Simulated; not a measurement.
# V_N in Si3N4 (P6_3/m), charge 0

One charge state (0) of a vacancy in Si3N4 (P6_3/m), run in a cell of 392 host atoms with 1 N taken out.

Calculated with an electronic-structure code; plane-wave PAW DFT, PBEsol; relaxation and single points of a defect supercell.

**1. Set-up**

The cell holds 391 atoms: 168 Si and 223 N. Its edges and angles: a = 15.249 Å, b = 15.249 Å, c = 20.372 Å, α = 90.0°, β = 90.0°, γ = 120.0°. It derives from Si3N4 (space group P6_3/m). Nearest the centre at fractional (0.650, 0.485, 0.464): Si239 at 1.74 Å, Si225 at 1.74 Å, Si337 at 1.74 Å, N343 at 2.78 Å, N51 at 2.82 Å, N37 at 2.82 Å, N347 at 2.82 Å, N333 at 2.82 Å.

Screening for the image-charge correction: ε∞ = (4.29, 4.29, 4.37), ε0 = (8.29, 8.29, 8.25), computed on the host (DFPT, PBEsol).

The cell's shortest repeat is 15.2 Å.

The run is spin-polarised, with the moment locked to 1 μB.

**2. Geometry, PBEsol**

Each atom starts 0.04 Å or so off its site in a random direction: a symmetric start keeps its symmetry, and would miss off-centre moves and Jahn–Teller distortions. Forces are taken at the zone centre alone. The electron count is odd, so at least one spin is unpaired; this run locks the moment at 1 μB.

Input file q0_M1.relax/input.yaml:

```yaml
crystal:
  lattice:
    - [7.62445581, 0.0, 0.0]
    - [-3.81222791, 6.60297242, 0.0]
    - [0.0, 0.0, 2.91025635]
  atoms:
    - { symbol: Si, position: [0.232446, 0.826056, 0.75] }
    - { symbol: Si, position: [0.40639, 0.232446, 0.25] }
    - { symbol: Si, position: [0.826056, 0.59361, 0.25] }
    - { symbol: Si, position: [0.173944, 0.40639, 0.75] }
    - { symbol: Si, position: [0.59361, 0.767554, 0.75] }
    - { symbol: Si, position: [0.767554, 0.173944, 0.25] }
    - { symbol: "N", position: [0.333333, 0.666667, 0.75] }
    - { symbol: "N", position: [0.666667, 0.333333, 0.25] }
    - { symbol: "N", position: [0.970384, 0.669991, 0.75] }
    - { symbol: "N", position: [0.300393, 0.970384, 0.25] }
    - { symbol: "N", position: [0.669991, 0.699607, 0.25] }
    - { symbol: "N", position: [0.330009, 0.300393, 0.75] }
    - { symbol: "N", position: [0.029616, 0.330009, 0.25] }
    - { symbol: "N", position: [0.699607, 0.029616, 0.75] }
  supercell: [2, 2, 7]
  defects: [{ vacancy: 247 }]
basis:
  ecutwfc: 420
  xc_grid: 2
hamiltonian:
  xc: pbesol
  pseudopotentials: { kind: paw, paw: { folder: soft_1 }, xc_functional: pbe }
kpoints:
  mp_grid: { grid: [1, 1, 1] }
magnetization:
  spin_polarized: true
  initial_magnetization: 1
  spin_locking: { lock_magnetization: hard }
scf:
  occupations: { method: fixed }
  max_iter: 60
output:
  forces: true
  charged_corrections:
    epsilon: [4.29, 4.29, 4.37]
    static_epsilon: [8.29, 8.29, 8.25]
    defect_position: [0.650197, 0.485192, 0.464286]
relax:
  f_tol: 0.02
  max_steps: 60
  random_displacement: { amplitude: 0.04, seed: 8119 }
checkpoint:
  write: "../q0_M1.relax.run"
  compress: false
  write_wavefunctions: true
  write_every: 100000
```

Run with:

```
$ dft run input.yaml --threads 32 --pin off --max-ram 84787MiB --backend cuda --events-out ev --progress --plain --runs-dir out --max-vram 78GiB
```

Numbers of over 12 decimals in the logs are rounded to 6 here.

What it wrote:

```text
[... repeated set-up lines and file paths are left out, and long positions are rounded to six places ...]
Engine: dft, aarch64-unknown-linux-gnu
Pseudopotentials: kind: paw
Pseudopotential: Si, paw, valence charge 4, recommended cutoff 420 eV (normal), soft_1/Si.paw
Pseudopotential: N, paw, valence charge 5, recommended cutoff 420 eV (normal), soft_1/N.paw
Functional definition: PBEsol
  exchange = pbesol_x
  correlation = pbesol_c
[...]
Crystal: 391 atoms, lattice volume = 4102.396 Å³
Basis set: ecut = 420 eV, 80253 PW (Γ), exchange–correlation on 216×216×288 points (8 copies of the dense FFT grid, shifted against one another)
Bands: 1285, of which v1, the nominal top of the filled ones, is band 894 counted from 1 (893 counted from 0)
Symmetry: 1 space group operations
k-points: 1
Non-local potential: Si, projectors of the file, l = 0: 2, l = 1: 2, l = 2: 1
Non-local potential: N, projectors of the file, l = 0: 2, l = 1: 2, l = 2: 1
PAW form: soft (Blöchl's): semilocal exchange-correlation on the pseudo side does not see the compensation charge
PAW frozen core: Si, regenerated for the run's functional, and the local potential with it (the file was generated under x = pbe(κ = 0.804, μ = 0.219515), c = pbe(β = 0.066725))
PAW frozen core: N, regenerated for the run's functional, and the local potential with it (the file was generated under x = pbe(κ = 0.804, μ = 0.219515), c = pbe(β = 0.066725))
PAW one-centre angular grid: Si, 110 points (default); XC on 64 Gauss nodes
PAW one-centre angular grid: N, 110 points (default); XC on 64 Gauss nodes
Initial density: superposition of atomic densities (chi_scale 0.1, normalization cell, long waves kept (reshape's long-wave potential 0.14 eV rms))
Starting moments: Σ|m| = 1 μB on 391 of 391 sites
Initial wavefunctions: pseudopotential atomic-orbital guess
[...]
Functional: x = pbesol(κ = 0.804, μ = 0.123457), c = pbesol(β = 0.046)
SCF iter   1: F=—  HF=-189570.073572 eV  |Δ(HF+E_count)|=         —  Δρ=7.38e-2 (↑7.37e-2 ↓7.38e-2)  dr2=9.38e2  dr2_m=9.34e-2  M=1.000 μB ∫|m|=1.039 μB  Hψ=9310
preconditioner: auto → Resta (q_TF=auto, 2.375 Å⁻¹)  ε∞=3.5  [insulator: Δε(μ)=0.202 eV  Ē_g=15.384 eV  n_scr=938 (ndim 8)  ℏωp=24.5 eV  f_vac=0.010  ε∞_Penn≈3.5]
spin=Collinear: Resta preconditioning applied to the charge; magnetization (m = ρ↑ − ρ↓) channel mixes plain (no charge-response kernel on spin).
SCF iter   2: F=—  HF=-189342.341551 eV  |Δ(HF+E_count)|=    2.28e2  Δρ=3.77e-2 (↑3.76e-2 ↓3.77e-2)  dr2=2.37e2  dr2_m=4.84e-2  M=1.000 μB ∫|m|=1.032 μB  Hψ=4377
[...]
SCF iter  10: F=-189272.779517 eV  HF=-189272.779515 eV  |Δ(HF+E_count)|=   1.31e-5  Δρ=4.14e-6 (↑4.14e-6 ↓3.92e-6)  dr2=3.03e-6  dr2_m=2.21e-8  M=1.000 μB ∫|m|=1.073 μB  Hψ=7915
SCF 1 converged in 10 iterations: F = -189272.779517 eV  dr2 = 3.03e-6
  greatest PAW one-centre occupation: 0.798 electrons in one spin orbital (limit 2), on the N atom at site 233 (counted from 0), in its partial waves of l = 0
relax step   1: F+E_penalty+E_count = -189272.77951734 eV  Δ(F+E_penalty+E_count) = +0.000e0 eV  max|allowed force component| = 2.926e0 eV/Å  Δτ_max = 0.0000 Å  (10 SCF iters, dr2 threshold 1.00e-5 eV, accepted)
[... the SCF cycles and remarks between the steps are left out from here to the last step ...]
relax step   2: F+E_penalty+E_count = -189279.14799823 eV  Δ(F+E_penalty+E_count) = -6.368e0 eV  max|allowed force component| = 1.738e0 eV/Å  Δτ_max = 0.1381 Å  (6 SCF iters, dr2 threshold 1.00e-4 eV, accepted)
relax step   3: F+E_penalty+E_count = -189282.45288717 eV  Δ(F+E_penalty+E_count) = -3.305e0 eV  max|allowed force component| = 8.422e-1 eV/Å  Δτ_max = 0.2000 Å  (6 SCF iters, dr2 threshold 1.00e-4 eV, accepted)
relax step   4: F+E_penalty+E_count = -189282.38995881 eV  Δ(F+E_penalty+E_count) = +6.293e-2 eV  max|allowed force component| = 1.179e0 eV/Å  Δτ_max = 0.2000 Å  (6 SCF iters, dr2 threshold 1.00e-4 eV, rejected (line search))
relax step   5: F+E_penalty+E_count = -189282.58130227 eV  Δ(F+E_penalty+E_count) = -1.284e-1 eV  max|allowed force component| = 2.183e-1 eV/Å  Δτ_max = 0.1000 Å  (8 SCF iters, accepted)
relax step   6: F+E_penalty+E_count = -189282.60908042 eV  Δ(F+E_penalty+E_count) = -2.778e-2 eV  max|allowed force component| = 1.052e-1 eV/Å  Δτ_max = 0.0276 Å  (6 SCF iters, dr2 threshold 3.20e-6 eV, accepted)
relax step   7: F+E_penalty+E_count = -189282.61147702 eV  Δ(F+E_penalty+E_count) = -2.397e-3 eV  max|allowed force component| = 5.254e-2 eV/Å  Δτ_max = 0.0203 Å  (6 SCF iters, dr2 threshold 7.43e-7 eV, accepted)
relax step   8: F+E_penalty+E_count = -189282.61186618 eV  Δ(F+E_penalty+E_count) = -3.892e-4 eV  max|allowed force component| = 1.157e-1 eV/Å  Δτ_max = 0.0291 Å  (6 SCF iters, dr2 threshold 6.41e-7 eV, accepted)
relax step   9: F+E_penalty+E_count = -189282.61311010 eV  Δ(F+E_penalty+E_count) = -1.244e-3 eV  max|allowed force component| = 2.616e-2 eV/Å  Δτ_max = 0.0167 Å  (5 SCF iters, dr2 threshold 3.34e-6 eV, accepted)
[...]
SCF iter   1: F=—  HF=-189282.610278 eV  |Δ(HF+E_count)|=         —  Δρ=1.45e-4 (↑1.45e-4 ↓1.18e-4)  dr2=1.91e-3  dr2_m=9.25e-5  M=1.000 μB ∫|m|=1.068 μB  Hψ=4804
[...]
SCF iter   2: F=—  HF=-189282.610037 eV  |Δ(HF+E_count)|=   2.41e-4  Δρ=1.05e-4 (↑1.05e-4 ↓8.66e-5)  dr2=9.55e-4  dr2_m=5.12e-5  M=1.000 μB ∫|m|=1.068 μB  Hψ=2904
SCF iter   3: F=—  HF=-189282.609829 eV  |Δ(HF+E_count)|=   2.08e-4  Δρ=2.27e-5 (↑2.27e-5 ↓1.82e-5)  dr2=5.38e-5  dr2_m=1.71e-6  M=1.000 μB ∫|m|=1.068 μB  Hψ=3413
SCF iter   4: F=—  HF=-189282.613354 eV  |Δ(HF+E_count)|=   3.53e-3  Δρ=7.05e-6 (↑7.05e-6 ↓6.34e-6)  dr2=3.50e-6  dr2_m=2.41e-7  M=1.000 μB ∫|m|=1.068 μB  Hψ=3555
SCF iter   5: F=—  HF=-189282.613354 eV  |Δ(HF+E_count)|=   3.99e-7  Δρ=1.58e-6 (↑1.58e-6 ↓1.49e-6)  dr2=3.02e-7  dr2_m=1.23e-8  M=1.000 μB ∫|m|=1.068 μB  Hψ=3503
SCF iter   6: F=-189282.613354 eV  HF=-189282.613354 eV  |Δ(HF+E_count)|=   1.89e-9  Δρ=5.88e-7 (↑5.76e-7 ↓5.88e-7)  dr2=4.12e-8  dr2_m=7.57e-10  M=1.000 μB ∫|m|=1.068 μB  Hψ=7436
SCF 10 converged in 6 iterations: F = -189282.613354 eV  dr2 = 4.12e-8
relax step  10: F+E_penalty+E_count = -189282.61335415 eV  Δ(F+E_penalty+E_count) = -2.440e-4 eV  max|allowed force component| = 7.359e-3 eV/Å  Δτ_max = 0.0089 Å  (6 SCF iters, accepted)
[...]
NSCF: frozen V_eff on 1 k-points
the band table was solved once a step of the walk had ended and its energy, with any forces and stress, was formed, with the checks that follow a solve (14903 applications of the Hamiltonian). They found nothing against the state; [...]
SCF converged after 6 iterations
Stability checked in part: among states of this total moment the steps that led to this state did not find it unstable. No probe was made; neither looks for a lower state of another moment (fixed_total_moment; see scf.lower_state_search)
Magnetization: 1.0000 μB (894.0000 up, 893.0000 down)
Absolute magnetization: 1.0710 μB (∫|ρ↑−ρ↓|, with the PAW one-centre terms)
Spin contamination: 0.0030 ħ² per cell (⟨S²⟩ above its minimum at these occupations)
Per-site moments (μB) at R_I (Å): [(-5.5508372853155774e-8, 0.714779), (-3.483658577124912e-8, 0.714669), (-2.0828930256931177e-6, 0.714492), [... 6 left out ...]
Free energy (F): -189282.613354 eV
Harris-Foulkes:  -189282.613354 eV  (|F-HF|=9.81e-9)
Internal energy: -189282.613354 eV  (E = F + TS)
E sigma→0 (E₀):  -189282.613354 eV
Fermi energy:    9.572119 (↑ 9.572119, ↓ 8.097461) eV
--- Per-component energies (eV) ---
  E_band       = 1476.780610
  E_kinetic    = 37037.865376
  E_local      = -56746.770740  (includes V_loc(G=0)·N_el)
  E_nonlocal   = 11383.326719
  E_hartree    = 19984.504653
  E_xc         = -22877.175609
  E_vxc        = -25217.066200  (∫ρ·V_xc dr)
  E_paw        = -111237.537467  (= ΣΔE_a)
  E_vpaw       = -4949.781620  (= ΣTr[D̂ρ^β])
  E_aug_tail   = 0.199847  (compensation charges beyond the density's cutoff)
  E_ewald      = -66838.594365
  E_core_change = 11.568233  (= ΣΔE_core)
  E_smearing   = -0.000000  (= −TS)
  E_closure    = -0.000000  (closes the sum)
  Σ components = -189282.613354   (vs F -189282.613354, Δ=0.00e0)
--- Forces (eV/Å), atoms counted from 1 ---
  atom   1  Si    -0.00002048     0.00002105    -0.00123374
  atom   2  Si    -0.00000720    -0.00028769    -0.00113952
  [... 4 atoms left out ...]
  [... 385 more lines of this table ...]
  max |Σ_I F_I| component: 4.82e-5 eV/Å
--- Band table (eV) ---
  k-point 0 ↑: bands = ["-10.0564", "-9.8182", "-9.8051", "-9.6086", "-9.5992", "-9.5971", "-9.4465", "-9.4387", "-9.4291", "-9.3785", [... rest cut ...]
  k-point 0 ↓: bands = ["-10.0551", "-9.8170", "-9.8036", "-9.6083", "-9.5972", "-9.5958", "-9.4459", "-9.4383", "-9.4271", "-9.3760", [... rest cut ...]
--- Relaxed structure (10 steps of the walk, 9 accepted, 0 SCFs on fresh bases) ---
  F+E_penalty+E_count = -189282.61335415 eV   max|allowed force component| = 7.359e-3 eV/Å
  atoms:
    - { symbol: Si, position: [0.116135, 0.413119, 0.107073] }
    - { symbol: Si, position: [0.202913, 0.116117, 0.035639] }
    [... 4 atoms left out ...]
  [... 385 more lines of this table ...]
```

Elapsed: 37 s, on 1 × NVIDIA GB200 with 32 threads of Arm Neoverse V2, shared host; peak memory 6.3 GiB.

The steps of the relaxation:

| step | energy less that of the first step (eV) | largest force component (eV/Å) |
| --- | --- | --- |
| 1 | 0.0000 | 2.9265 |
| 2 | -6.3685 | 1.7376 |
| 3 | -9.6734 | 0.8422 |
| 4 | -9.6104 | 1.1789 |
| 5 | -9.8018 | 0.2183 |
| 6 | -9.8296 | 0.1052 |
| 7 | -9.8320 | 0.0525 |
| 8 | -9.8323 | 0.1157 |
| 9 | -9.8336 | 0.0262 |
| 10 | -9.8338 | 0.0074 |

Relaxation step 4 was tried and not accepted.

The atoms that moved most (Å, from the sites as typed, ahead of the random displacement):

| atom | dx | dy | dz | length |
| --- | --- | --- | --- | --- |
| Si337 | 0.023 | -0.264 | -0.011 | 0.265 |
| Si225 | 0.023 | 0.120 | -0.044 | 0.130 |
| N347 | -0.010 | -0.117 | -0.029 | 0.121 |
| Si239 | 0.025 | 0.102 | 0.050 | 0.116 |
| N333 | -0.012 | -0.103 | 0.018 | 0.105 |
| N234 | 0.019 | 0.011 | -0.102 | 0.104 |
| N261 | 0.021 | 0.005 | 0.100 | 0.103 |
| N343 | -0.020 | -0.097 | -0.001 | 0.099 |

The largest force component ends at 0.0074 eV/Å, within the tolerance of 0.02 eV/Å. The energy fell by 9.83 eV, counted from the randomly displaced start.

The atoms nearest to the centre after the run:

| atom | distance (Å) |
| --- | --- |
| Si337 | 1.477 |
| Si225 | 1.717 |
| Si239 | 1.727 |
| N343 | 2.687 |
| N347 | 2.715 |
| N333 | 2.734 |
| N37 | 2.745 |
| N51 | 2.753 |
| N231 | 2.806 |

**3. Single point on the relaxed structure**

Input file q0_M1.gamma/input.yaml:

```yaml
crystal:
  checkpoint: "../q0_M1.relax.run"
  host: checkpoint
basis:
  ecutwfc: 420
  xc_grid: 2
hamiltonian:
  xc: pbesol
  pseudopotentials: { kind: paw, paw: { folder: soft_1 }, xc_functional: pbe }
kpoints:
  mp_grid: { grid: [1, 1, 1] }
magnetization:
  spin_polarized: true
  initial_magnetization: 1
  spin_locking: { lock_magnetization: hard }
scf:
  occupations: { method: fixed }
  max_iter: 60
output:
  forces: true
  charged_corrections:
    epsilon: [4.29, 4.29, 4.37]
    static_epsilon: [8.29, 8.29, 8.25]
    defect_position: [0.650197, 0.485192, 0.464286]
  eigenvalues: true
checkpoint:
  read: "../q0_M1.relax.run"
  write: "../q0_M1.gamma.run"
  compress: false
  write_wavefunctions: false
  write_every: 100000
```

What it wrote:

```text
[...]
crystal.checkpoint: the structure is that of <dir>, a `relax` run, at its step 10: its result, under pbesol at a charge of 0 e; 391 atoms read, 0 with a starting moment; crystal.structure_sha256 for this input is
[...]
device memory: the entry about to start is reckoned to put 23.9 GiB on a device that reports 175.0 GiB free (of which the cap on the GPU budget leaves the run 78.0 GiB)
GPU FFT provider: cuFFT
GPU libraries: cuBLAS 13.8.1, cuFFT 12.4.0, cuSOLVER 12.3.2
GPU matrix products: emulated (plane waves: as basis.precision tells), large ones in fixed point in workspaces of 1.00 GiB
Crystal: 391 atoms, lattice volume = 4102.396 Å³
Basis set: ecut = 420 eV, 80253 PW (Γ), exchange–correlation on 216×216×288 points (8 copies of the dense FFT grid, shifted against one another)
Bands: 1285, of which v1, the nominal top of the filled ones, is band 894 counted from 1 (893 counted from 0)
Symmetry: 1 space group operations
[...]
k-points: 1
[...]
Stability of the state it starts from, as read at its close in the collinear treatment: not read negative (Ritz values of 1 − χ₀K, real part plus size of imaginary part, from 1.0 to 1.3, by its mixing steps under no symmetry); [...]
Starting moments: Σ|m| = 1 μB on 391 of 391 sites; this step starts from the density that it was given
[...]
GPU buffer pool allocated for 1679616 grid points (all kernels)
GPU transforms: local potential and band sums: pruned to the plane-wave sphere, on 108×108×144
[...]
SCF iter   1: F=—  HF=-189282.613354 eV  |Δ(HF+E_count)|=         —  Δρ=5.87e-7 (↑5.76e-7 ↓5.87e-7)  dr2=4.12e-8  dr2_m=7.59e-10  M=1.000 μB ∫|m|=1.068 μB  Hψ=5979
[...]
SCF iter   2: F=-189282.613354 eV  HF=-189282.613354 eV  |Δ(HF+E_count)|=   1.08e-9  Δρ=3.58e-7 (↑3.50e-7 ↓3.58e-7)  dr2=1.43e-8  dr2_m=4.77e-10  M=1.000 μB ∫|m|=1.068 μB  Hψ=4771
SCF 1 converged in 2 iterations: F = -189282.613354 eV  dr2 = 1.43e-8
[...]
SCF converged after 2 iterations
[...]
Magnetization: 1.0000 μB (894.0000 up, 893.0000 down)
Absolute magnetization: 1.0710 μB (∫|ρ↑−ρ↓|, with the PAW one-centre terms)
[...]
Per-site moments (μB) at R_I (Å): [(-5.5179716164846446e-8, 0.714779), (-3.4563325775158864e-8, 0.714669), (-2.082285431808924e-6, 0.714492), [... 6 left out ...]
Free energy (F): -189282.613354 eV
[...]
Internal energy: -189282.613354 eV  (E = F + TS)
E sigma→0 (E₀):  -189282.613354 eV
Fermi energy:    9.572121 (↑ 9.572121, ↓ 8.097462) eV
[...]
--- Forces (eV/Å), atoms counted from 1 ---
  atom   1  Si    -0.00002079     0.00002051    -0.00123339
  atom   2  Si    -0.00000734    -0.00028816    -0.00113943
  [... 4 atoms left out ...]
  [... 385 more lines of this table ...]
  max |Σ_I F_I| component: 3.89e-5 eV/Å
--- Band table (eV) ---
[...]
```

It took 5.1 s on 1 × NVIDIA GB200 with 32 threads; peak memory 4 GiB.

The largest moments in the atoms' spheres: Si239 0.06, Si225 0.06, N261 0.03, N234 0.03, N333 0.02, N347 0.02 μB.

(Continued in part 2 of 2.)

[Logs are printed without paths, hosts, clocks, repeated set-up lines and the standing remarks that a program may print on its own settings, such as how far it seeks lower states.]

[Hosts, paths, dates, database ids (printed as entryN), source tags and the programs' standing remarks are cut or masked in the printed files.]

[A defect's name tells the site on which it was built; relaxed atoms can leave that site.]

[For some hosts the program warned that the k-mesh of the response run may be too coarse for force constants and the static dielectric constant; such warnings are not shown here.]
